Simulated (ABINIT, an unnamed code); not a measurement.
# Iridium (Fm-3m): phonons and their coupling to the electrons, part 5 of 6

Aim: phonons of metallic Iridium (Fm-3m) and how strongly they couple to the electrons.

ABINIT 10.8.3; DFT PBE, scalar-relativistic, plane waves, PseudoDojo norm-conserving pseudopotentials.

So far, electron-phonon coupling constant: step 10 (electron-phonon sums) 0.524. Also logarithmic mean frequency weighted by the coupling (K): step 10 204. The relaxed cell has a = 3.867 Å (conventional setting).

The database entry behind the starting cell differs from later determinations by our own check (0.1 to 0.3 % short, probably kX units), so it need not match the best structure at ambient conditions.

## (11) Coupling on the Fermi surface

The same sum with Gaussians of 0.14 eV shows how far λ hangs on the way of summing.

Contents of eph.abi:

```
# electron-phonon driver
optdriver 7
eph_task 1
getwfk_filepath "nscfo_WFK"
getddb_filepath "all_DDB"
getdvdb_filepath "all_DVDB"
ddb_ngqpt 4 4 4
eph_intmeth 1
eph_fsmear 0.005
eph_fsewin 0.15
symdynmat 0
dipdip 0
dipquad 0
quadquad 0
ph_ngqpt 12 12 12
ph_nqshift 1
ph_qshift 0.0 0.0 0.0
ph_intmeth 1
ph_smear 3.0 meV
ph_ndivsm 8
ph_nqpath 3
ph_qpath 
    0.0 0.0 0.0
    0.5 0.0 0.5
    0.625 0.25 0.625
prtphdos 0

# basis, mesh and filling
ecut 30.0
ngkpt 24 24 24
nshiftk 1
shiftk 0.0 0.0 0.0
istwfk *1
occopt 7
tsmear 0.01
nband 15
nstep 100
diemac 1000000.0
prtebands 0
prtgsr 0

# cell and atoms
acell 5.167859915 5.167859915 5.167859915
rprim 
    0.0 0.7071067812 0.7071067812
    0.7071067812 0.0 0.7071067812
    0.7071067812 0.7071067812 0.0
ntypat 1
znucl 77
natom 1
typat 1
xred 
    0.0 0.0 0.0
pp_dirpath "./pseudo"
pseudos "Ir.upf"
```

Started as:

```sh
$ OMP_NUM_THREADS=1 mpirun -n 8 abinit eph.abi > eph.log
```

eph.abo, the main output file:

```text
[banners, grids, parts of the stress and lines that vanish by symmetry left out]
- input  file    -> eph.abi
- output file    -> eph.abo
- root for input  files -> ephi
- root for output files -> epho

 Symmetries : space group Fm -3 m (#225); Bravais cF (face-center cubic)
================================================================================
 Values of the parameters that define the memory need of the present run
     intxc =       0    ionmov =       0      iscf =       7    lmnmax =       8
     lnmax =       8     mgfft =      27  mpssoang =       4    mqgrid =    3001
     natom =       1  nloc_mem =       1    nspden =       1   nspinor =       1
    nsppol =       1      nsym =      48    n1xccc =    2501    ntypat =       1
    occopt =       7   xclevel =       2
-    mband =          15        mffmem =           1         mkmem =          52
       mpw =         785          nfft =       19683          nkpt =         413
================================================================================
================================================================================

--------------------------------------------------------------------------------
------------- Echo of variables that govern the present computation ------------
--------------------------------------------------------------------------------
-
- outvars: echo of selected default values
-   iomode0 =  0 , fftalg0 =312 , wfoptalg0 =  0
-
- outvars: echo of global parameters not present in the input file
-  max_nthreads =    1
-
 -outvars: echo values of preprocessed input variables --------
            acell      5.1678599150E+00  5.1678599150E+00  5.1678599150E+00 Bohr
              amu      1.92220000E+02
        ddb_ngqpt        4    4    4
           dipdip           0
          dipquad           0
             ecut      3.00000000E+01 Hartree
       eph_fsewin      1.50000000E-01 Hartree
       eph_fsmear      5.00000000E-03 Hartree
      eph_intmeth           1
-          fftalg         312
           istwfk        1    0    0    0    0    0    0    0    0    0
                         0    0    1    0    0    0    0    0    0    0
                         0    0    0    0    0    0    0    0    0    0
                         0    0    0    0    0    0    0    0    0    0
                         0    0    0    0    0    0    0    0    0    0
                       outvar_i_n : Printing only first  50 k-points.
              ixc     -101130
              kpt      0.00000000E+00  0.00000000E+00  0.00000000E+00
                       4.16666667E-02  0.00000000E+00  0.00000000E+00
                       8.33333333E-02  0.00000000E+00  0.00000000E+00
                       1.25000000E-01  0.00000000E+00  0.00000000E+00
                       [...]
                       outvar_i_n : Printing only first  50 k-points.
         kptrlatt       24    0    0      0   24    0      0    0   24
          kptrlen      1.24028638E+02
P           mkmem          52
            natom           1
            nband          15
            ngfft          27      27      27
             nkpt         413
            nstep         100
             nsym          48
           ntypat           1
              occ      2.000000  2.000000  2.000000  2.000000  2.000000  2.000000
                       2.000000  2.000000  1.000000  0.000000  0.000000  0.000000
                       0.000000  0.000000  0.000000
                       2.000000  2.000000  2.000000  2.000000  2.000000  2.000000
                       [...]
                       prtocc : prtvol=0, do not print more k-points.
           occopt           7
        optdriver           7
       ph_intmeth        1
        ph_ndivsm           8
         ph_ngqpt       12   12   12
        ph_nqpath           3
         ph_smear      1.10247967E-04 Hartree
        prtebands           0
           prtgsr           0
         prtphdos           0
         quadquad           0
            rprim      0.0000000000E+00  7.0710678120E-01  7.0710678120E-01
                       7.0710678120E-01  0.0000000000E+00  7.0710678120E-01
                       7.0710678120E-01  7.0710678120E-01  0.0000000000E+00
          spgroup         225
        symdynmat        0
           symrel      1  0  0   0  1  0   0  0  1      -1  0  0   0 -1  0   0  0 -1
                       0 -1  1   0 -1  0   1 -1  0       0  1 -1   0  1  0  -1  1  0
                      -1  0  0  -1  0  1  -1  1  0       1  0  0   1  0 -1   1 -1  0
                       0  1 -1   1  0 -1   0  0 -1       0 -1  1  -1  0  1   0  0  1
                       [...]
            typat      1
              wtk        0.00007    0.00058    0.00058    0.00058    0.00058    0.00058
                         0.00058    0.00058    0.00058    0.00058    0.00058    0.00058
                         0.00029    0.00043    0.00174    0.00174    0.00174    0.00174
                         0.00174    0.00174    0.00174    0.00174    0.00174    0.00174
                       [...]
                       outvars : Printing only first  50 k-points.
            znucl       77.00000

================================================================================

 chkinp: Checking input parameters for consistency.

================================================================================
== DATASET  1 ==================================================================
-   mpi_nproc: 8, omp_nthreads: 1 (-1 if OMP is not activated)

--- !DatasetInfo
iteration_state: {dtset: 1, }
dimensions: {natom: 1, nkpt: 413, mband: 15, nsppol: 1, nspinor: 1, nspden: 1, mpw: 785, }
cutoff_energies: {ecut:  30.0, pawecutdg:  -1.0, }
electrons: {nelect:   1.70000000E+01, charge:   0.00000000E+00, occopt:   7.00000000E+00, tsmear:   1.00000000E-02, }
meta: {optdriver: 7, eph_task: 1, }
...

 mkfilename: getwfk from: nscfo_WFK

 mkfilename: getddb from: all_DDB

 mkfilename: getdvdb from: all_DVDB

- Reading GS states from WFK file: nscfo_WFK
- Reading DDB from file: all_DDB
- Reading DVDB from file: all_DVDB

  ==== Info on the Cryst% object ====
 Real(R)+Recip(G) space primitive vectors, cartesian coordinates (Bohr,Bohr^-1):
 R(1)=  0.0000000  3.6542288  3.6542288  G(1)= -0.1368278  0.1368278  0.1368278
 R(2)=  3.6542288  0.0000000  3.6542288  G(2)=  0.1368278 -0.1368278  0.1368278
 R(3)=  3.6542288  3.6542288  0.0000000  G(3)=  0.1368278  0.1368278 -0.1368278
 Unit cell volume ucvol=  9.7592670E+01 bohr^3
 Angles (23,13,12)=  6.00000000E+01  6.00000000E+01  6.00000000E+01 degrees
 Time-reversal symmetry is present
 Reduced atomic positions [iatom, xred, symbol]:
    1)    0.0000000  0.0000000  0.0000000  Ir

 DDB file with 8 blocks has been read.
- Cannot find dielectric tensor and Born effective charges in DDB file: all_DDB
 Values initialized with zeros.
- Cannot find quadrupole tensor in DDB file: all_DDB
 Values initialized with zeros.
       Homogeneous q point set in the B.Z.
 Grid q points  :       64
  1)   0.00000000E+00  0.00000000E+00  0.00000000E+00
  2)   2.50000000E-01  0.00000000E+00  0.00000000E+00
  3)   5.00000000E-01  0.00000000E+00  0.00000000E+00
  4)  -2.50000000E-01  0.00000000E+00  0.00000000E+00
  5)   0.00000000E+00  2.50000000E-01  0.00000000E+00
  6)   2.50000000E-01  2.50000000E-01  0.00000000E+00
  7)   5.00000000E-01  2.50000000E-01  0.00000000E+00
  8)  -2.50000000E-01  2.50000000E-01  0.00000000E+00
  9)   0.00000000E+00  5.00000000E-01  0.00000000E+00
 10)   2.50000000E-01  5.00000000E-01  0.00000000E+00
 11)   5.00000000E-01  5.00000000E-01  0.00000000E+00
 12)  -2.50000000E-01  5.00000000E-01  0.00000000E+00
 13)   0.00000000E+00 -2.50000000E-01  0.00000000E+00
 14)   2.50000000E-01 -2.50000000E-01  0.00000000E+00
[...]
58)   2.50000000E-01  5.00000000E-01 -2.50000000E-01
 59)   5.00000000E-01  5.00000000E-01 -2.50000000E-01
 60)  -2.50000000E-01  5.00000000E-01 -2.50000000E-01
 61)   0.00000000E+00 -2.50000000E-01 -2.50000000E-01
 62)   2.50000000E-01 -2.50000000E-01 -2.50000000E-01
 63)   5.00000000E-01 -2.50000000E-01 -2.50000000E-01
 64)  -2.50000000E-01 -2.50000000E-01 -2.50000000E-01

 The interatomic forces have been obtained

--- Pseudopotential description ------------------------------------------------
- pspini: atom type   1  psp file is ./pseudo/Ir.upf

   4.70446538E+02                                ecore*ucvol(ha*bohr**3)
--------------------------------------------------------------------------------

 Linear tetrahedron method.
 Mesh step:  10.0 (meV) with npts: 13450
 From emin: -83.0 to emax:  51.5 (eV)
 Number of k-points in the IBZ: 413
 Fermi level:   1.74623711E+01 (eV)
 Total electron DOS at Fermi level in states/eV:   9.35973924E-01
 Total number of electrons at eF:   17.0

- Writing electron DOS to file: epho_EDOS

 ==== Fermi surface info ====
 FS integration done with gaussian method and broadening:  0.1 (meV)
 Total number of k-points in the full mesh: 13824
 For spin: 1
    Number of BZ k-points close to the Fermi surface: 13824 [100.0 %]
    Maximum number of bands crossing the Fermi level: 5
    min band: 6
    Max band: 10

 q-point =    0.000000E+00    0.000000E+00    0.000000E+00
 Mode number    Frequency (Ha)  Linewidth (Ha)  Lambda(q,n)
    1        0.000000E+00    0.000000E+00    0.000000E+00
    2        0.000000E+00    0.000000E+00    0.000000E+00
    3        0.000000E+00    0.000000E+00    0.000000E+00

 q-point =    2.500000E-01    0.000000E+00    0.000000E+00
 Mode number    Frequency (Ha)  Linewidth (Ha)  Lambda(q,n)
    1        3.886345E-04    2.558248E-06    2.116877E-01
    2        3.886345E-04    2.558248E-06    2.116877E-01
    3        7.443593E-04    4.020354E-06    9.068487E-02

 q-point =    5.000000E-01    0.000000E+00    0.000000E+00
 Mode number    Frequency (Ha)  Linewidth (Ha)  Lambda(q,n)
    1        5.184242E-04    3.099729E-06    1.441414E-01
    2        5.184242E-04    3.099725E-06    1.441412E-01
    3        8.817383E-04    4.692456E-06    7.543215E-02

 q-point =    2.500000E-01    2.500000E-01    0.000000E+00
 Mode number    Frequency (Ha)  Linewidth (Ha)  Lambda(q,n)
    1        5.077527E-04    2.301942E-06    1.115901E-01
    2        5.077527E-04    2.301942E-06    1.115901E-01
    3        7.960770E-04    1.773584E-06    3.497658E-02

 q-point =    5.000000E-01    2.500000E-01    0.000000E+00
 Mode number    Frequency (Ha)  Linewidth (Ha)  Lambda(q,n)
    1        6.048518E-04    4.459064E-06    1.523286E-01
    2        6.772417E-04    8.359754E-06    2.277938E-01
[...]
q-point =   -2.500000E-01    2.500000E-01    0.000000E+00
 Mode number    Frequency (Ha)  Linewidth (Ha)  Lambda(q,n)
[...]
3        8.334962E-04    6.941064E-06    1.248690E-01

 q-point =    5.000000E-01    5.000000E-01    0.000000E+00
 Mode number    Frequency (Ha)  Linewidth (Ha)  Lambda(q,n)
    1        6.439501E-04    6.023351E-06    1.815388E-01
    2        6.439501E-04    6.023351E-06    1.815388E-01
    3        8.707335E-04    1.183528E-05    1.950939E-01

 q-point =   -2.500000E-01    5.000000E-01    2.500000E-01
 Mode number    Frequency (Ha)  Linewidth (Ha)  Lambda(q,n)
    1        7.180163E-04    6.082843E-06    1.474598E-01
    2        7.493475E-04    7.386987E-06    1.644132E-01
    3        7.493475E-04    7.386979E-06    1.644130E-01

 lambda=   0.4752

== END DATASET(S) ==============================================================
================================================================================

 -outvars: echo values of variables after computation
            acell      5.1678599150E+00  5.1678599150E+00  5.1678599150E+00 Bohr
           etotal      0.0000000000E+00
            fcart      0.0000000000E+00  0.0000000000E+00  0.0000000000E+00
           strten      0.0000000000E+00  0.0000000000E+00  0.0000000000E+00
================================================================================
```

Hardware: 8 MPI ranks of Arm Neoverse V1, shared host.

Numbers from this step:

| Item | Value |
| --- | --- |
| electron-phonon coupling constant | 0.4752 |
| logarithmic mean frequency weighted by the coupling | 199.5 K |

Couplings of single modes at the solved wavevectors; frequencies and widths converted from Hartree. Mode couplings:

| q (fractions) | mode | frequency (cm⁻¹) | lambda | linewidth (GHz) |
| --- | --- | --- | --- | --- |
| 0.25 0 0 | 1 | 85.3 | 0.2117 | 16.83 |
| 0.25 0 0 | 2 | 85.3 | 0.2117 | 16.83 |
| 0.25 0 0 | 3 | 163.4 | 0.0907 | 26.45 |
| 0.5 0 0 | 1 | 113.8 | 0.1441 | 20.4 |
| 0.5 0 0 | 2 | 113.8 | 0.1441 | 20.4 |
| 0.5 0 0 | 3 | 193.5 | 0.0754 | 30.87 |
| 0.25 0.25 0 | 1 | 111.4 | 0.1116 | 15.15 |
| 0.25 0.25 0 | 2 | 111.4 | 0.1116 | 15.15 |
| 0.25 0.25 0 | 3 | 174.7 | 0.035 | 11.67 |
| 0.5 0.25 0 | 1 | 132.7 | 0.1523 | 29.34 |
| 0.5 0.25 0 | 2 | 148.6 | 0.2278 | 55 |
| 0.5 0.25 0 | 3 | 182.2 | 0.1279 | 46.41 |
| -0.25 0.25 0 | 1 | 123.6 | 0.1573 | 26.25 |
| -0.25 0.25 0 | 2 | 137.7 | 0.2657 | 55.02 |
| -0.25 0.25 0 | 3 | 182.9 | 0.1249 | 45.67 |
| 0.5 0.5 0 | 1 | 141.3 | 0.1815 | 39.63 |
| 0.5 0.5 0 | 2 | 141.3 | 0.1815 | 39.63 |
| 0.5 0.5 0 | 3 | 191.1 | 0.1951 | 77.87 |
| -0.25 0.5 0.25 | 1 | 157.6 | 0.1475 | 40.02 |
| -0.25 0.5 0.25 | 2 | 164.5 | 0.1644 | 48.6 |
| -0.25 0.5 0.25 | 3 | 164.5 | 0.1644 | 48.6 |

ω_log is not in the output file: it is worked out here from the mode couplings with the weights of the stars. The run also writes an interpolated α²F; it is smeared by 3 meV, which distorts soft spectra, and is not used here.

λ sums to 0.48 on the q mesh, where the acoustic modes at Γ count as zero, against 0.52 by tetrahedra; the strongest single coupling, 0.27, is that of mode 2 at q = (-0.25 0.25 0).

## (12) Electron-phonon sums

The same sum with Gaussians of 0.27 eV shows how far λ hangs on the way of summing.

Edit eph.abi of step 11 so:

```diff
@@ -8,3 +8,3 @@
 eph_intmeth 1
-eph_fsmear 0.005
+eph_fsmear 0.01
 eph_fsewin 0.15
```

eph.abo, the main output file:

```text
[banners, grids, parts of the stress and lines that vanish by symmetry left out]
- input  file    -> eph.abi
- output file    -> eph.abo
- root for input  files -> ephi
[...]
Symmetries : space group Fm -3 m (#225); Bravais cF (face-center cubic)
[...]
mpw =         785          nfft =       19683          nkpt =         413
[...]
== DATASET  1 ==================================================================
[...]
cutoff_energies: {ecut:  30.0, pawecutdg:  -1.0, }
[...]
Total number of k-points in the full mesh: 13824
[...]
lambda=   0.4579
[...]
fcart      0.0000000000E+00  0.0000000000E+00  0.0000000000E+00
           strten      0.0000000000E+00  0.0000000000E+00  0.0000000000E+00
================================================================================

[key lines of the parts left out:]
Fermi level:   1.74623711E+01 (eV)
```

Hardware: 8 MPI ranks.

Read from the output:

```
electron-phonon coupling constant                   : 0.4579
logarithmic mean frequency weighted by the coupling : 201.1 K
```

Couplings of single modes at the solved wavevectors; frequencies and widths converted from Hartree. Mode couplings:

| q (fractions) | mode | frequency (cm⁻¹) | lambda | linewidth (GHz) |
| --- | --- | --- | --- | --- |
| 0.25 0 0 | 1 | 85.3 | 0.1713 | 13.62 |
| 0.25 0 0 | 2 | 85.3 | 0.1713 | 13.62 |
| 0.25 0 0 | 3 | 163.4 | 0.0812 | 23.68 |
| 0.5 0 0 | 1 | 113.8 | 0.1605 | 22.71 |
| 0.5 0 0 | 2 | 113.8 | 0.1605 | 22.71 |
| 0.5 0 0 | 3 | 193.5 | 0.0853 | 34.91 |
| 0.25 0.25 0 | 1 | 111.4 | 0.1312 | 17.81 |
| 0.25 0.25 0 | 2 | 111.4 | 0.1312 | 17.81 |
| 0.25 0.25 0 | 3 | 174.7 | 0.0413 | 13.79 |
| 0.5 0.25 0 | 1 | 132.7 | 0.1458 | 28.08 |
| 0.5 0.25 0 | 2 | 148.6 | 0.212 | 51.2 |
| 0.5 0.25 0 | 3 | 182.2 | 0.1336 | 48.48 |
| -0.25 0.25 0 | 1 | 123.6 | 0.1623 | 27.09 |
| -0.25 0.25 0 | 2 | 137.7 | 0.2157 | 44.68 |
| -0.25 0.25 0 | 3 | 182.9 | 0.1086 | 39.74 |
| 0.5 0.5 0 | 1 | 141.3 | 0.1714 | 37.42 |
| 0.5 0.5 0 | 2 | 141.3 | 0.1714 | 37.42 |
| 0.5 0.5 0 | 3 | 191.1 | 0.1546 | 61.71 |
| -0.25 0.5 0.25 | 1 | 157.6 | 0.168 | 45.61 |
| -0.25 0.5 0.25 | 2 | 164.5 | 0.1947 | 57.56 |
| -0.25 0.5 0.25 | 3 | 164.5 | 0.1947 | 57.56 |

ω_log is not in the output file: it is worked out here from the mode couplings with the weights of the stars. The run also writes an interpolated α²F; it is smeared by 3 meV, which distorts soft spectra, and is not used here.

λ sums to 0.46 on the q mesh, where the acoustic modes at Γ count as zero, against 0.52 by tetrahedra; the strongest single coupling, 0.22, is that of mode 2 at q = (-0.25 0.25 0).

## (13) The ways of summing compared

On a dense enough mesh, tetrahedra and narrow Gaussians give the same coupling.

λ by way of summing:

| Fermi-surface sums | lambda (q mesh) | ω_log (K) |
| --- | --- | --- |
| tetrahedra | 0.5237 | 203.7 |
| Gaussian 0.005 Ha | 0.4752 | 199.5 |
| Gaussian 0.01 Ha | 0.4579 | 201.1 |

On the q mesh λ spans 0.46 to 0.52, so the totals agree within 14 %; the q mesh is not tested by this.

## (14) An estimate of Tc

The McMillan formula in Allen and Dynes' form turns λ and ω_log into an estimate; the Coulomb term μ* isn't computed, so a range is typed.

From lambda and omega_log of the tetrahedron sum on the q mesh; mu* is typed. Tc by μ*:

| mu* | Tc (K) |
| --- | --- |
| 0.1 | 2.96 |
| 0.13 | 1.87 |
| 0.16 | 1.05 |

With λ = 0.52 (the sum on the mesh) the estimate falls from 3.0 to 1.1 K over the range of μ*; Tc hangs exponentially on λ, whose q mesh was not tested.

[end of part 5 of 6]

[Host names and launcher messages were left out of these logs when they were recorded.]

[Logs are printed without paths, hosts, clocks, repeated set-up lines and the standing remarks that a program may print on its own settings, such as how far it seeks lower states.]

[Hosts, paths, dates, database ids (printed as entryN), source tags and the programs' standing remarks are cut or masked in the printed files.]
